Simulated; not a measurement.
# How CaS (Oldhamite, Fm-3m) expands on warming, part 2 of 2

Wanted: α(T), C_P(T) and B(T) of CaS (Oldhamite) in the quasi-harmonic approximation.

Measurements to reproduce:
- heat capacity C_P per formula unit 47.4 J/mol/K near room temperature (given in “High-Throughput Prediction of Finite-Temperature Properties using the Quasi-Harmonic Approximation”, 2016, arXiv:1603.06924)

DFT LDA, scalar-relativistic, plane waves, PAW.

So far. Step 5 (Relaxing at another setting): The residual pressure is 0.0089 GPa, small enough for phonons. Step 6 (The quasi-harmonic study, cutoff 550 eV, k-mesh 8×8×8): At 298 K the volume expansion is 39.8 × 10⁻⁶/K and B_T is 63.6 GPa. The relaxed cell has a = 5.564 Å (conventional setting).

The database entry behind the starting cell differs from later determinations by our own check (0.1 to 0.3 % short, probably kX units), so it need not match the best structure at ambient conditions.

## (7) Phonons on strained cells, cutoff 487.2 eV, k-mesh 12×12×12

The study relaxes the crystal at several strains, solves the phonons on some of them and minimises the free energy at each temperature (static energy, vibrations, the electrons in a metal, and PV under a set pressure); the q-mesh sets how far the force constants reach.

The input, input.yaml:

```yaml
crystal:
  lattice:
    - [0.0, 2.7818840338, 2.7818840338]
    - [2.7818840338, 0.0, 2.7818840338]
    - [2.7818840338, 2.7818840338, 0.0]
  atoms:
    - { symbol: Ca, position: [0.0, 0.0, 0.0] }
    - { symbol: S, position: [0.5, 0.5, 0.5] }
kpoints:
  mp_grid: { grid: [12, 12, 12] }
hamiltonian:
  xc: lda
scf:
  occupations: { method: fixed }
output:
  eigenvalues: true
phonons:
  method: dfpt
  qmesh: [4, 4, 4]
  temperatures: { t_max: 800.0, t_step: 50 }
  thermal_expansion: {}
```

Run with:

```sh
$ dft run input.yaml --threads 4 --pin off --max-ram 16384MiB --backend cpu --events-out ev --progress --plain --runs-dir out
```

Wall time 12 min (4 threads of Intel Xeon Platinum 8488C (Sapphire Rapids), shared host); peak memory 2.6 GiB; 47 min of CPU time.

This step gave:

- pressure: 0.007095 GPa
- volume expansion coefficient at 298 K: 39.85 1e-6/K

Strained cells of the study; zero-point energy where phonons were solved; the pressures are stresses at a fixed cutoff and can carry an offset from the finite basis. Expansion cells, by row:

```
cell  |a| (Å)  |b| (Å)  |c| (Å)  V (Å³/atom)  E - E_lowest (meV/atom)  pressure, compression positive (GPa)  gap (eV)  zero-point energy (meV/atom)
   1    3.934    3.934    3.934        21.53                        0                                     0     1.973                             -
   2    3.966    3.966    3.966        22.05                    2.529                                -1.538     2.038                             -
   3    3.903    3.903    3.903        21.02                    2.664                                 1.699     1.904                             -
   4    3.935    3.935    3.935        21.54                        0                                -0.021     1.974                         38.67
   5    3.954    3.954    3.954        21.86                    1.034                                    -1     2.015                         37.79
   6    3.977    3.977    3.977        22.24                    4.674                                -2.057      2.06                         36.78
   7    3.999    3.999    3.999         22.6                    10.35                                -2.975     2.101                         35.85
   8    3.896    3.896    3.896         20.9                    4.098                                  2.13     1.887                             -
   9    3.915    3.915    3.915        21.22                    0.999                                 1.022     1.932                             -
  10    4.031    4.031    4.031        23.15                    22.65                                -4.219     2.157                             -
```

Quasi-harmonic; a, b, c are the run's own cell vectors. Expansion, by row:

```
T (K)  a (Å)  b (Å)  c (Å)  alpha (deg)  beta (deg)  gamma (deg)  cell volume (Å³/cell)  alpha_a (1e-6/K)  alpha_b (1e-6/K)  alpha_c (1e-6/K)  alpha_V (1e-6/K)  C_P (J/mol-atom/K)  C_V (J/mol-atom/K)  S (J/mol-atom/K)  B_T (GPa)  B_S (GPa)  Grueneisen  extrapolation  fit error (1e-6/K)
    0  3.943  3.943  3.943           60          60           60                  43.34                 0                 0                 0                 0                   0                   0                 0      66.38      66.38           -              0                   0
   50  3.943  3.943  3.943           60          60           60                  43.35              1.55              1.55              1.55              4.65               3.686               3.685             1.227      66.34      66.36       1.094              0                   0
  100  3.944  3.944  3.944           60          60           60                  43.37              6.66              6.66              6.66             19.98               12.87               12.83              6.73      66.01      66.18       1.342              0                   0
  150  3.945  3.945  3.945           60          60           60                  43.43               9.9               9.9               9.9             29.69                18.2               18.09             13.08      65.46      65.87       1.405              0                   0
  200  3.948  3.948  3.948           60          60           60                   43.5             11.62             11.62             11.62             34.87               20.91               20.71             18.73      64.85       65.5        1.43              0                0.01
  250   3.95   3.95   3.95           60          60           60                  43.58             12.63             12.63             12.63              37.9               22.41               22.11             23.57       64.2      65.08       1.444              0                0.01
298.1  3.952  3.952  3.952           60          60           60                  43.66             13.28             13.28             13.28             39.85               23.31               22.91              27.6      63.57      64.67       1.453              0                0.01
  300  3.953  3.953  3.953           60          60           60                  43.66              13.3              13.3              13.3             39.91               23.34               22.93             27.75      63.54      64.65       1.454              0                0.01
  350  3.955  3.955  3.955           60          60           60                  43.75             13.79             13.79             13.79             41.38               23.95               23.45             31.39      62.87       64.2       1.462              0                0.01
  400  3.958  3.958  3.958           60          60           60                  43.84             14.19             14.19             14.19             42.56               24.39                23.8             34.62      62.19      63.74       1.468              0                0.01
  450  3.961  3.961  3.961           60          60           60                  43.94             14.52             14.52             14.52             43.57               24.73               24.04             37.51       61.5      63.27       1.475              0                0.01
  500  3.964  3.964  3.964           60          60           60                  44.03             14.83             14.83             14.83             44.48               25.01               24.21             40.13       60.8       62.8       1.481              0                0.01
  550  3.967  3.967  3.967           60          60           60                  44.13             15.11             15.11             15.11             45.34               25.24               24.34             42.53      60.09      62.31       1.487              0                0.01
  600   3.97   3.97   3.97           60          60           60                  44.23             15.38             15.38             15.38             46.15               25.45               24.44             44.73      59.37      61.82       1.493              0                0.01
  650  3.973  3.973  3.973           60          60           60                  44.34             15.65             15.65             15.65             46.96               25.64               24.51             46.78      58.64      61.33         1.5              0                0.01
  700  3.976  3.976  3.976           60          60           60                  44.44             15.92             15.92             15.92             47.76               25.81               24.57             48.69      57.91      60.82       1.506              0                0.01
  750  3.979  3.979  3.979           60          60           60                  44.55             16.19             16.19             16.19             48.56               25.98               24.62             50.47      57.16      60.31       1.512              0                0.02
  800  3.982  3.982  3.982           60          60           60                  44.66             16.46             16.46             16.46             49.38               26.14               24.66             52.15      56.41       59.8       1.519              0                0.03
```

The expansion coefficient by temperature; values in 1e-6/K:

```
temperature (K)  volume  principal 1
              0       0            0
             50    4.65         1.55
            100    20.0         6.66
            150    29.7          9.9
            200    34.9         11.6
            250    37.9         12.6
            298    39.9         13.3
            300    39.9         13.3
            350    41.4         13.8
            400    42.6         14.2
            450    43.6         14.5
            500    44.5         14.8
            550    45.3         15.1
            600    46.1         15.4
            650    47.0         15.7
            700    47.8         15.9
            750    48.6         16.2
            800    49.4         16.5
```

Changing the k-mesh (8×8×8 → 12×12×12) and the cutoff (550 → 487.2 eV) takes the volume expansion at 298 K from 39.8 to 39.8 × 10⁻⁶/K and B_T from 63.6 to 63.6 GPa.

## (8) The quasi-harmonic study, cutoff 487.2 eV

Changes to input.yaml since step 7:

```diff
@@ -9,3 +9,3 @@
 kpoints:
-  mp_grid: { grid: [12, 12, 12] }
+  mp_grid: { grid: [8, 8, 8] }
 hamiltonian:
```

Elapsed: 4.2 min, on 4 threads; peak memory 1.1 GiB.

Strained cells of the study; zero-point energy where phonons were solved; the pressures are stresses at a fixed cutoff and can carry an offset from the finite basis. Expansion cells, by row:

```
cell  |a| (Å)  |b| (Å)  |c| (Å)  V (Å³/atom)  E - E_lowest (meV/atom)  pressure, compression positive (GPa)  gap (eV)  zero-point energy (meV/atom)
   1    3.934    3.934    3.934        21.53                        0                                 0.002     1.973                             -
   2    3.966    3.966    3.966        22.05                    2.524                                -1.536     2.038                             -
   3    3.903    3.903    3.903        21.02                    2.669                                 1.701     1.904                             -
   4    3.935    3.935    3.935        21.54                        0                                -0.021     1.974                         38.66
   5    3.954    3.954    3.954        21.86                    1.034                                    -1     2.015                         37.79
   6    3.977    3.977    3.977        22.24                    4.671                                -2.057      2.06                         36.78
   7    3.999    3.999    3.999         22.6                    10.35                                -2.974     2.101                         35.84
   8    3.896    3.896    3.896         20.9                    4.099                                  2.13     1.887                             -
   9    3.915    3.915    3.915        21.22                        1                                 1.022     1.932                             -
  10    4.031    4.031    4.031        23.15                    22.64                                -4.219     2.157                             -
```

Changing the k-mesh (12×12×12 → 8×8×8) takes the volume expansion at 298 K from 39.8 to 39.8 × 10⁻⁶/K and B_T from 63.6 to 63.6 GPa.

## (9) Side by side

Times are for 4 threads of Intel Xeon Platinum 8488C (Sapphire Rapids), shared host. Results by setting:

```
no.  functional  cutoff (eV)    k-mesh  q-mesh  method  pressure (GPa)  volume expansion coefficient at 298 K (1e-6/K)  C_P at 298 K (J/mol-atom/K)  isothermal bulk modulus at 298 K (GPa)     time  memory (GiB)
  1         lda          550     8×8×8   4×4×4    dfpt               0                                           39.84                        23.31                                   63.57  4.6 min           1.2
  2         lda        487.2  12×12×12   4×4×4    dfpt               0                                           39.85                        23.31                                   63.57   12 min           2.6
  3         lda        487.2     8×8×8   4×4×4    dfpt               0                                           39.84                        23.31                                   63.57  4.2 min           1.1
```

The runs together, line volume. Expansion coefficient, volume against temperature; values in 1e-6/K:

```
temperature (K)  lda, 550, 8×8×8, 4×4×4, dfpt, 0  lda, 487.2, 12×12×12, 4×4×4, dfpt, 0  lda, 487.2, 8×8×8, 4×4×4, dfpt, 0
              0                                0                                     0                                  0
             50                             4.65                                  4.65                               4.65
            100                             20.0                                  20.0                               20.0
            150                             29.7                                  29.7                               29.7
            200                             34.9                                  34.9                               34.9
            250                             37.9                                  37.9                               37.9
            298                             39.8                                  39.9                               39.8
            300                             39.9                                  39.9                               39.9
            350                             41.4                                  41.4                               41.4
            400                             42.5                                  42.6                               42.5
            450                             43.6                                  43.6                               43.6
            500                             44.5                                  44.5                               44.5
            550                             45.3                                  45.3                               45.3
            600                             46.1                                  46.1                               46.1
            650                             47.0                                  47.0                               47.0
            700                             47.8                                  47.8                               47.8
            750                             48.5                                  48.6                               48.5
            800                             49.4                                  49.4                               49.4
```

The runs together, line C_P. Heat capacity, C_P against temperature; values in J/mol-atom/K:

```
temperature (K)  lda, 550, 8×8×8, 4×4×4, dfpt, 0  lda, 487.2, 12×12×12, 4×4×4, dfpt, 0  lda, 487.2, 8×8×8, 4×4×4, dfpt, 0
              0                                0                                     0                                  0
             50                             3.69                                  3.69                               3.69
            100                             12.9                                  12.9                               12.9
            150                             18.2                                  18.2                               18.2
            200                             20.9                                  20.9                               20.9
            250                             22.4                                  22.4                               22.4
            298                             23.3                                  23.3                               23.3
            300                             23.3                                  23.3                               23.3
            350                             23.9                                  23.9                               23.9
            400                             24.4                                  24.4                               24.4
            450                             24.7                                  24.7                               24.7
            500                             25.0                                  25.0                               25.0
            550                             25.2                                  25.2                               25.2
            600                             25.4                                  25.4                               25.4
            650                             25.6                                  25.6                               25.6
            700                             25.8                                  25.8                               25.8
            750                             26.0                                  26.0                               26.0
            800                             26.1                                  26.1                               26.1
```

## (10) Outcome

```
settings of these figures                        : LDA, 487.2 eV, k 12×12×12, q 4×4×4
volume expansion coefficient at 298 K            : 39.85 1e-6/K
C_P at 298 K                                     : 23.31 J/mol-atom/K
entropy at 298 K                                 : 27.60 J/mol-atom/K
isothermal bulk modulus at 298 K                 : 63.57 GPa
Grüneisen parameter at 298 K                     : 1.453
volume at 298 K                                  : 21.83 Å³/atom
principal linear expansion coefficients at 298 K : 13.28, 13.28, 13.28 1e-6/K
```

**Reading.** Near room temperature CaS (Oldhamite) expands by 39.8 × 10⁻⁶/K in volume by LDA, with C_P = 23.3 J/(mol K) per mole of atoms and B_T = 63.6 GPa. C_P at room temperature is 93 % of the classical 3R an atom. A measured heat capacity per formula unit near room temperature is 47.4 J/mol/K (arXiv:1603.06924); the calculated 46.6 J/mol/K differs by -2 %. Changing the k-mesh and cutoff moves the volume expansion at 298 K between 39.8 and 39.8 × 10⁻⁶/K, while the CPU time spans a factor of 3.0. The PAW files were made for PBE and are used here under another functional, for which the program regenerates the frozen cores. The cell of these runs is 6 % smaller in volume than the database cell; frequencies and all that rests on them shift with it.

[Logs are printed without paths, hosts, clocks, repeated set-up lines and the standing remarks that a program may print on its own settings, such as how far it seeks lower states.]

[Hosts, paths, dates, database ids (printed as entryN), source tags and the programs' standing remarks are cut or masked in the printed files.]

[A step with changed settings may run another functional than the one named; its input shows which.]
